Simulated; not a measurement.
# Which settings matter for the resistivity of YbAs (Fm-3m)

Aim: find which meshes, smearing and cutoff the coupling and resistivity of YbAs (Fm-3m) need.

Main program and level: unnamed code; DFT PBE, scalar-relativistic, plane waves, PAW.

**What experiment says.**

“Thermal Properties of Heavy Fermion Compound YbP” (2001, arxiv:cond-mat/0107085) quotes from earlier work for YbAs (earlier literature measurement): Sommerfeld coefficient γ (electronic specific heat coefficient) 270 mJ/(mol K²).

## 1. The starting structure

The structure is cubic, space group Fm-3m (No. 225). The conventional cell has a = 5.698 Å, b = 5.698 Å, c = 5.698 Å, α = 90.00°, β = 90.00°, γ = 90.00°. Nearest to Yb lie 6 As at 2.85 Å. Nearest to As lie 6 Yb at 2.85 Å. Farther neighbours are not listed.

Structure file:

```cif
data_structure
_symmetry_space_group_name_H-M 'Fm-3m'
_symmetry_Int_Tables_number 225
_cell_length_a 5.6980
_cell_length_b 5.6980
_cell_length_c 5.6980
_cell_angle_alpha 90.000
_cell_angle_beta 90.000
_cell_angle_gamma 90.000
_cell_volume 185.00
loop_
_atom_site_label
_atom_site_type_symbol
_atom_site_symmetry_multiplicity
_atom_site_Wyckoff_symbol
_atom_site_fract_x
_atom_site_fract_y
_atom_site_fract_z
_atom_site_occupancy
Yb1 Yb 4 a 0.00000 0.00000 0.00000 1
As1 As 4 b 0.50000 0.00000 0.00000 1
```

## 2. Relaxing cell and atoms

The structure is brought to rest under this functional.

File input.yaml:

```yaml
crystal:
  lattice:
    - [0.0, 2.849, 2.849]
    - [2.849, 0.0, 2.849]
    - [2.849, 2.849, 0.0]
  atoms:
    - { symbol: Yb, position: [0.0, 0.0, 0.0] }
    - { symbol: As, position: [0.5, 0.5, 0.5] }
kpoints:
  mp_grid: { grid: [10, 10, 10] }
hamiltonian:
  xc: pbe
scf:
  occupations: { method: gaussian, width: 0.1 }
output:
  forces: true
  stress: true
  eigenvalues: true
relax:
  adjacent_minimum: "off"
  f_tol: 0.005
  max_steps: 80
  cell: { stress_tol: 0.05 }
```

Run with:

```sh
dft run input.yaml --threads 4 --pin off --max-ram 10240MiB --backend cpu --events-out ev --progress --plain --runs-dir out
```

Numbers of over 12 decimals in the logs are rounded to 6 here.

Output:

```text
[the first part of the log is left out]
  E_hartree    = 3455.341626
  E_xc         = -246.902714
  E_vxc        = -288.397666  (∫ρ·V_xc dr)
  E_paw        = -9178.445782  (= ΣΔE_a)
  E_vpaw       = 366.206490  (= ΣTr[D̂ρ^β])
  E_aug_tail   = 0.000012  (compensation charges beyond the density's cutoff)
  E_ewald      = -5527.518224
  E_smearing   = -0.017128  (= −TS)
  E_closure    = 0.000000  (closes the sum)
  Σ components = -18653.426597   (vs F -18653.426597, Δ=0.00e0)
--- Forces (eV/Å), atoms counted from 1 ---
  atom   1  Yb     0.00000000    -0.00000000    -0.00000000
  atom   2  As    -0.00000000     0.00000000    -0.00000000
  max |Σ_I F_I| component: 1.71e-30 eV/Å
--- Stress (GPa, compression-positive) ---
        0.017184      -0.000000      -0.000000
       -0.000000       0.017184      -0.000000
       -0.000000      -0.000000       0.017184
  P = ⅓ Tr σ = 0.0172 GPa (0.172 kbar)
--- Band table (eV; the first three rows and the last of 47) ---
  k-point 0: bands = ["-39.5758", "-22.5975", "-22.5975", "-22.5848", "-22.5848", "-22.5848", "-11.7541", "-11.7541", "-11.7541", "0.9083", "10.8145", "10.8145", "10.8145", "11.1477", "11.1742", "11.1742", "11.1742", "12.9379", "12.9379", "12.9379", "14.4352", "14.4352", "14.4352", "15.3421"]
  k-point 1: bands = ["-39.5755", "-22.5975", "-22.5975", "-22.5848", "-22.5848", "-22.5848", "-11.7694", "-11.7550", "-11.7550", "1.0198", "10.6836", "10.8037", "10.8037", "11.1496", "11.1676", "11.1676", "11.1744", "12.1014", "12.5077", "12.5077", "14.5992", "14.6633", "14.6633", "15.9542"]
  k-point 2: bands = ["-39.5745", "-22.5977", "-22.5977", "-22.5848", "-22.5846", "-22.5846", "-11.8090", "-11.7574", "-11.7574", "1.3314", "9.9708", "10.7612", "10.7612", "11.1517", "11.1520", "11.1520", "11.1750", "11.3611", "11.8385", "11.8385", "14.7178", "15.1600", "15.1600", "17.1970"]
  k-point 46: bands = ["-39.5708", "-22.5976", "-22.5969", "-22.5847", "-22.5841", "-22.5835", "-11.8538", "-11.8306", "-11.8071", "2.2142", "9.5437", "9.7790", "9.9523", "11.0978", "11.1101", "11.1226", "11.1298", "11.1492", "11.2100", "11.2706", "14.9354", "16.1529", "16.5792", "18.1876"]
--- Relaxed structure (4 steps of the walk, 4 accepted, 1 SCFs on fresh bases) ---
  F+E_penalty+E_count = -18653.42659735 eV   max|allowed force component| = 9.861e-31 eV/Å   (the final SCF, on the basis selected at the relaxed cell)
  cell:  # Å, volume = 48.9178 Å³
    - [0, 2.902768, 2.902768]
    - [2.902768, 0, 2.902768]
    - [2.902768, 2.902768, 0]
  atoms:
    - { symbol: Yb, position: [0, 0, 0] }
    - { symbol: As, position: [0.5, 0.5, 0.5] }
```

Elapsed: 4.9 s, on 4 threads of Arm Neoverse V2, shared host; peak memory 0.4 GiB; 17 s of CPU time.

Step by step:

```tsv
step	energy less that of the first step (eV)	largest force component (eV/Å)	pressure (GPa)	volume (Å³)
1	0.0000	0.0000	3.65	46.25
2	-0.0159	0.0000	-2.04	50.84
3	-0.0286	0.0000	-0.19	49.09
4	-0.0287	0.0000	0.01	48.92
5	-0.0291	0.0000	0.02	48.92
```

The log counts 1 steps on a newly chosen plane-wave basis, not all of them marked here; energy and pressure can jump at such steps.

```tsv
conventional cell, symmetrised	before	after	change
a (Å)	5.698	5.806	+1.9 %
b (Å)	5.698	5.806	+1.9 %
c (Å)	5.698	5.806	+1.9 %
volume (Å³/atom)	23.12	24.46	+5.8 %
```

The relaxed structure:

```
Yb As
1.0
     0.00000    2.90277    2.90277
     2.90277    0.00000    2.90277
     2.90277    2.90277    0.00000
Yb As
1 1
Cartesian
  0.0000 0.0000 0.0000
  2.9028 2.9028 2.9028
```

Numbers from this step:

| Item | Value |
| --- | --- |
| pressure | 0.01718 GPa |
| volume per atom | 24.46 Å³ |
| metallic on mesh | yes |
| gap on the k-mesh | 0 eV |

The largest force is now zero by symmetry and the largest stress component 0.017 GPa, small enough for phonons.

## 3. Electron–phonon run: k mesh 10×10×10

The k mesh carries the ground state and the response; it alone departs from the middle rung (q 2×2×2, k 6×6×6, scattering 12×12×12, Methfessel–Paxton 0.2 eV or Gaussian 0.15 eV for a magnet, default cutoff).

File input.yaml:

```yaml
crystal:
  lattice:
    - [0.0, 2.9027676133, 2.9027676133]
    - [2.9027676133, 0.0, 2.9027676133]
    - [2.9027676133, 2.9027676133, 0.0]
  atoms:
    - { symbol: Yb, position: [0.0, 0.0, 0.0] }
    - { symbol: As, position: [0.5, 0.5, 0.5] }
kpoints:
  mp_grid: { grid: [10, 10, 10] }
hamiltonian:
  xc: pbe
scf:
  occupations: { method: methfessel_paxton, width: 0.2 }
output:
  eigenvalues: true
phonons:
  method: dfpt
  qmesh: [2, 2, 2]
  temperatures: { t_max: 1000, t_step: 50 }
  qpath:
    path:
      - [[0.0, 0.0, 0.0], [0.5, 0.0, 0.5], [0.625, 0.25, 0.625]]
      - [[0.375, 0.375, 0.75], [0.0, 0.0, 0.0], [0.5, 0.5, 0.5], [0.5, 0.25, 0.75], [0.5, 0.0, 0.5]]
    npoints: 10
  electrical_resistivity:
    mesh: [12, 12, 12]
    temperatures: [20.0, 50.0, 80.0, 100.0, 150.0, 200.0, 273.0, 300.0, 400.0, 500.0, 600.0, 800.0]
  superconductivity: { mesh: [12, 12, 12], eliashberg_equations: false }
```

Output:

```text
[...]
Crystal: 2 atoms, lattice volume = 48.918 Å³
Basis set: ecut = 420 eV, 941 PW (Γ), exchange–correlation on 60×60×60 points (8 copies of the dense FFT grid, shifted against one another)
Bands: 24, of which v1, the nominal top of the filled ones, is band 20 counted from 1 (19 counted from 0)
Symmetry: 48 space group operations
k-points: 47 of 1000
[...]
SCF iter   1: F=—  HF=-18654.160793 eV  |F-HF|=—  |Δ(HF+E_count)|=         —  Δρ=1.15e-1  dr2=6.94e0  ethr=3.10e-3  ⟨swp⟩=4.7  Hψ=4476  notcnv=0
[...]
SCF iter  17: F=-18653.387093 eV  HF=-18653.387093 eV  |F-HF|=3.64e-12  |Δ(HF+E_count)|=    0.00e0  S|Δr|=    0.00e0  Δρ=4.74e-8  dr2=8.74e-13  ethr=1.00e-12  ⟨swp⟩=6.5  Hψ=5900  notcnv=0
the search or the solves at the SCF's close seem to have found levels that the self-consistency loop had missed (the run counts 1). By its estimate they hold under 1e-12 electrons; where the run keeps them, the occupations were computed again with them
SCF 1 converged in 17 iterations: F = -18653.387093 eV  dr2 = 8.74e-13
[...]
phonons: the bands overlap, so this run is a metal and interpolates without the dipole-dipole term. If the crystal is really an insulator or semiconductor, its LO-TO splitting is missing
NSCF: frozen V_eff on 47 k-points
[...]
DFPT response loops at q = (0, 0, 0) (fractional): preconditioner auto → Kerker (q_TF=auto, 2.627 Å⁻¹) (partly filled bands, converged f_vac=0.000); β = 1.00, the filter's whole step (`scf.mixing.beta` (0.50) is not read by the response loops under this deck's `scf.mixing.preconditioner`; to damp them name `kerker` or `kerker_dos`, under which they read `scf.mixing.beta`, and type it under 1.00, their step now; both keys bind the ground state too); Broyden in place of MSR1
[...]
SCF iter   1: F=—  HF=-18654.160793 eV  |F-HF|=—  |Δ(HF+E_count)|=         —  Δρ=1.15e-1  dr2=6.94e0  ethr=3.10e-3  ⟨swp⟩=4.7  Hψ=4476  notcnv=0
[...]
SCF iter  17: F=-18653.387093 eV  HF=-18653.387093 eV  |F-HF|=0.00e0  |Δ(HF+E_count)|=    0.00e0  S|Δr|=    0.00e0  Δρ=4.73e-8  dr2=8.71e-13  ethr=1.00e-12  ⟨swp⟩=3.7  Hψ=3276  notcnv=0
SCF 2 converged in 17 iterations: F = -18653.387093 eV  dr2 = 8.71e-13
[...]
SCF converged after 17 iterations
Stability not checked: this state was not tested for a lower state beside it, because cold or Methfessel-Paxton smearing, or corrected tetrahedra, fill the levels in a way that the test cannot read (fill_not_monotonic; see scf.lower_state_search)
Free energy (F): -18653.387093 eV
[...]
Internal energy: -18653.490119 eV  (E = F + TS)
E sigma→0 (E₀):  -18653.412849 eV
Entropy (-TS):   0.103026 eV (51.513 meV/atom)
Fermi energy:    11.495036 eV
[...]
--- Band table (eV; the first three rows and the last of 47) ---
  k-point 0: bands = [... 16 lower, 11.2832, 12.9480, 12.9480, 12.9480, 14.4498, 14.4498, 14.4498, 15.3406]
  k-point 1: bands = [... 16 lower, 11.2834, 12.1328, 12.5245, 12.5245, 14.6114, 14.6782, 14.6782, 15.9701]
  k-point 2: bands = [... 16 lower, 11.2840, 11.4490, 11.8735, 11.8735, 14.7285, 15.1766, 15.1766, 17.2106]
  k-point 46: bands = [... 16 lower, 11.2376, 11.2539, 11.3254, 11.3725, 14.9456, 16.1676, 16.5955, 18.2118]
--- Phonons (Γ-DFPT): 2 representative perturbations + reference (Σ response iterations 8) ---
  ASR residual: 2.869e-5 → 0.000e0 eV/Å²; symmetrization residual: 1.679e-7 eV/Å²
  ASR residual per site (eV/Å²): 9.81e-6 2.87e-5
  Γ frequencies (cm⁻¹): 0.00 0.00 0.00 159.50 159.50 159.50
--- Phonons (arbitrary-q DFPT): 3 irreducible q on the 2×2×2 mesh ---
  q = [0.0000, 0.0000, 0.0000] (star 1, of the zone-centre solve; hermiticity 6.86e-8, symmetrization 2.87e-12): 0.00 0.00 0.00 159.50 159.50 159.50
  q = [0.0000, 0.0000, -0.5000] (star 4, 2 solved perturbations on 282 of 1000 k-point pairs; hermiticity 1.88e-13, symmetrization 2.91e-12): 89.95 89.95 111.11 133.20 133.20 144.70
  q = [0.0000, -0.5000, -0.5000] (star 3, 4 solved perturbations in 546 linear systems a pass and spin channel, the states on 171 of 1000 k-point pairs; hermiticity 3.85e-8, symmetrization 1.91e-12): 57.90 57.90 81.44 159.66 159.66 164.78
  sum rule: each row above includes the acoustic sum rule's correction from the zone centre's row sums; it moved no ω² by more than (0.32 cm⁻¹)²
  mesh force constants: q→R imaginary residual 4.19e-17; ASR residual 2.869e-5 → 0.000e0 eV/Å²; symmetrization residual 4.441e-15 eV/Å²
  interpolated dispersion: 62 rows × 6 modes
  density of states and harmonic sums: on the 18×18×18 q-mesh, interpolated from the force constants of a 2×2×2 supercell (no non-analytic term)
  largest difference from the sums on the solved wave vectors: F 9.53e-2 eV, S 1.28e-4 and C_V 3.23e-5 eV/K
  zero-point energy: 0.042033 eV/cell   skipped modes (ω ≤ 0): 3   left out of the sums: 8.57e-5 of the cell's modes: C_V's classical limit lies that fraction below 3 k_B per atom; for a crystal, a wire or a layer, F and S can be off by more, and a phonons.interpolated_qmesh denser along its periods is the remedy for the sampling
--- Electrical resistivity: potentials and phonons of a 2×2×2 supercell ---
  scattering by harmonic phonons alone, with no dipole-dipole term; scattering by other electrons, impurities, surfaces and spin disorder is left out, and so is spin–orbit coupling
  the resistivity is that of a variational response, whose dependence on the energy is improved iteratively
  at the Fermi level of each mesh (of a tensor a third of its trace):
           mesh   spin    states/(eV spin)  plasma energy (eV)         λ      λ_tr    ħω_log (meV)
       12×12×12                     1.7516              4.0186    0.1659    0.1919          12.637
          6×6×6                     1.5587              3.2189    0.1200    0.1591          12.805
          3×3×3                     0.8254              1.3247    0.0611    0.5962          12.735
  resistivity on the deck's mesh, µΩ·cm:
     T (K)       trace/3  mesh converged            xx            yy            zz    lowest order   relaxation time
     20.00     4.8840e-2              no     4.8840e-2     4.8840e-2     4.8840e-2       7.9191e-2         6.4046e-2
     50.00     8.4573e-1              no     8.4573e-1     8.4573e-1     8.4573e-1        1.0772e0         8.7881e-1
     80.00      2.3052e0              no      2.3052e0      2.3052e0      2.3052e0        2.6697e0          2.3172e0
    100.00      3.3364e0              no      3.3364e0      3.3364e0      3.3364e0        3.7702e0          3.3374e0
    150.00      5.8191e0              no      5.8191e0      5.8191e0      5.8191e0        6.4518e0          5.8030e0
    200.00      8.1896e0              no      8.1896e0      8.1896e0      8.1896e0        9.0509e0          8.1611e0
    273.00      1.1573e1              no      1.1573e1      1.1573e1      1.1573e1        1.2792e1          1.1526e1
    300.00      1.2818e1              no      1.2818e1      1.2818e1      1.2818e1        1.4176e1          1.2765e1
    400.00      1.7464e1              no      1.7464e1      1.7464e1      1.7464e1        1.9356e1          1.7380e1
    500.00      2.2237e1              no      2.2237e1      2.2237e1      2.2237e1        2.4687e1          2.2112e1
    600.00      2.7190e1              no      2.7190e1      2.7190e1      2.7190e1        3.0221e1          2.7006e1
    800.00      3.7772e1              no      3.7772e1      3.7772e1      3.7772e1        4.2046e1          3.7421e1
  mean free path at 20 K (of a tensor a third of its trace): 2425 nm by what each carries, 1916 by the Fermi surface alone
  Hall coefficient in a weak field at 20 K (a third of the trace): 2.677e-10 m³/C (how far it moves between the two finest meshes is not known); by each state's relaxation time: 2.719e-10 m³/C; by a constant relaxation time: 2.126e-10 m³/C
[...]
the resistivity times a path that all electrons share, by the Fermi surface of the deck's mesh alone (a third of the trace): 9.358e-16 Ω·m²
  not converged in the mesh (λ; λ_tr; the resistivity at 20 K by 10.02 %; the resistivity at 50 K by 17.79 %; the resistivity at 80 K by 20.64 %; the resistivity at 100 K by 21.23 %; the resistivity at 150 K by 21.75 %; the resistivity at 200 K by 21.90 %; the resistivity at 273 K by 21.91 %; the resistivity at 300 K by 21.88 %; the resistivity at 400 K by 21.67 %; the resistivity at 500 K by 21.48 %; the resistivity [...]
  vibrations of 8 cells: unjudged by the run; compare a larger repeat
  the changes of the potential over all sites missed a rigid shift's by 0.00 % (the site terms' by 0.05 %)
--- Superconductivity: potentials and phonons of a 2×2×2 supercell ---
  pairing by harmonic phonons, in the closed forms alone; spin fluctuations are left out, and so is spin–orbit coupling
           mesh         λ    ħω_log (meV)  μ* declared at (meV)
       12×12×12    0.1659          12.637               14.887
          6×6×6    0.1200          12.805               14.866
          3×3×3    0.0611          12.735               14.385
  λ by the species' shares of the modes' patterns: Yb 0.0761, As 0.0898
  transition temperature on the deck's mesh (K), isotropic and anisotropic, restricted to the Fermi surface (FSR) and over the full bandwidth (FBW), and the last with the density of states resolved in a narrower window:
        μ*   McMillan   Allen–Dynes      iso. FSR      iso. FBW    aniso. FSR    aniso. FBW  narrow window
      0.08      0.000         0.000             -             -             -             -              -
      0.10      0.000         0.000             -             -             -             -              -
      0.12      0.000         0.000             -             -             -             -              -
      0.13      0.000         0.000             -             -             -             -              -
      0.14      0.000         0.000             -             -             -             -              -
      0.16          -             -             -             -             -             -              -
      0.20          -             -             -             -             -             -              -
  not judged without the Eliashberg equations: between neighbouring meshes, the two finest first, λ moves by 27.62 % and 49.13 %
  vibrations of 8 cells: unjudged by the run; compare a larger repeat
[...]
```

It took 2.4 min on 4 threads; peak memory 2 GiB; 8.9 min of CPU time.

In the SCF lines HF is the Harris–Foulkes energy and dr2 the Hartree energy of the density residual, in eV; the loop may stop once dr2 is under the threshold and the program's other checks hold. Hψ counts applications of the Hamiltonian.

Numbers from this step:

```
zero point energy                                                              : 0.04203 eV/cell
share of imaginary modes in the plain interpolation between solved wavevectors : 0
highest frequency, solved or plainly interpolated                              : 164.8 cm⁻¹
Debye temperature (second moment)                                              : 223 K
resistivity at 300 K                                                           : 12.82 μΩ cm
coupling constant λ                                                            : 0.1659
density of states at the Fermi level                                           : 1.752 states/eV a spin and cell
log mean phonon energy ħω_log                                                  : 12.64 meV
transport coupling constant λ_tr                                               : 0.1919, 0.1919, 0.1919 (xx, yy, zz)
Drude plasma energy                                                            : 4.019, 4.019, 4.019 eV (xx, yy, zz)
resistivity times mean free path                                               : 9.358, 9.358, 9.358 × 10⁻¹⁶ Ω m² (xx, yy, zz)
second-moment phonon energy ħω₂                                                : 14.89 meV
coupling λ by branch                                                           : 0.0311, 0.025, 0.0209, 0.0387, 0.0286, 0.0216 (branches by rank of frequency)
```

Solved on the 2×2×2 mesh alone; all other wavevectors are interpolated. Phonon branches along the path, in cm⁻¹:

```tsv
point	branch 1	branch 2	branch 3	branch 4	branch 5	branch 6
Γ	0	0	0	160	160	160
halfway	40	40	96	142	159	159
X	58	58	81	160	160	165
halfway	63	66	80	157	158	164
U	74	75	83	150	153	163
jump to K	74	75	83	150	153	163
halfway	44	76	90	141	147	159
Γ	0	0	0	160	160	160
halfway	57	57	72	150	150	155
L	90	90	111	133	133	145
halfway	79	81	100	137	151	153
W	70	70	97	138	162	162
halfway	62	76	78	151	160	164
X	58	58	81	160	160	165
```

The phonon branches as a text plot (rows in cm⁻¹):

```
    161 |**********************************             *********
    154 |  *     *     ****      ****    *****        ***     *
    148 |   ***           ***   **          ***********     **
    141 |      **          ******             **   **  *****
    134 |                    ***                *******
    127 |
    120 |
    113 |                                        **
    106 |                    **                **  **
    100 |      **           *  *                     ******
     93 |        *         * ** *             *  **        *
     86 |    **   ***     * *  *             * **  ***      *
     79 |            ***** *    **            *      ***     ****
     72 |               ****                *           ***** *
     65 |   *          **   *    *           *             ***
     58 |           ***      **   **       **                 ***
     52 |        ***           *  **
     45 |  *    *               *         **
     38 |      *                 *  *     *
     31 |    **                     *    *
     24 | * *                     **     *
     17 |  *                        **  *
     10 | *                          *  *
      3 |*                            **
         Γ           X  U|K            Γ         L        W     X
```

The Eliashberg function α²F has structure finer than the step of the table below, so its rows give means over 0.5 meV, whole bins alone (the curve runs from 0.08 to 20.4 meV). Peaks (meV: height): α²F 12.05: 0.0789, 19.71: 0.554; α²F tr 12.05: 0.108, 17.32: 0.383, 19.71: 0.512.

The Eliashberg function α²F by phonon energy; means over each step:

```tsv
phonon energy (meV)	α²F	α²F tr
1.0	2.7e-5	0
1.5	1.4e-4	3.1e-5
2.0	7.7e-4	2.6e-4
2.5	0.00206	7.9e-4
3.0	0.00286	0.00152
3.5	0.00464	0.00351
4.0	0.00556	0.00490
4.5	0.00708	0.00673
5.0	0.00815	0.00770
5.5	0.00971	0.00920
6.0	0.0122	0.0112
6.5	0.0168	0.0152
7.0	0.0277	0.0242
7.5	0.0439	0.0384
8.0	0.0465	0.0441
8.5	0.0563	0.0587
9.0	0.0540	0.0610
9.5	0.0574	0.0687
10.0	0.0557	0.0662
10.5	0.0518	0.0636
11.0	0.0441	0.0553
11.5	0.0380	0.0467
12.0	0.0671	0.0913
12.5	0.0432	0.0640
13.0	0.0150	0.0244
13.5	0.00189	0.00343
14.0	1.7e-5	3.4e-5
14.5	0	0
15.0	0	0
15.5	0	0
16.0	0	0
16.5	0.0128	0.0186
17.0	0.169	0.240
17.5	0.253	0.349
18.0	0.227	0.299
18.5	0.218	0.275
19.0	0.239	0.279
19.5	0.387	0.396
20.0	0.133	0.127
```

[end of part 1 of 7]

[Logs are printed without paths, hosts, clocks, repeated set-up lines and the standing remarks that a program may print on its own settings, such as how far it seeks lower states.]

[Hosts, paths, dates, database ids (printed as entryN), source tags and the programs' standing remarks are cut or masked in the printed files.]
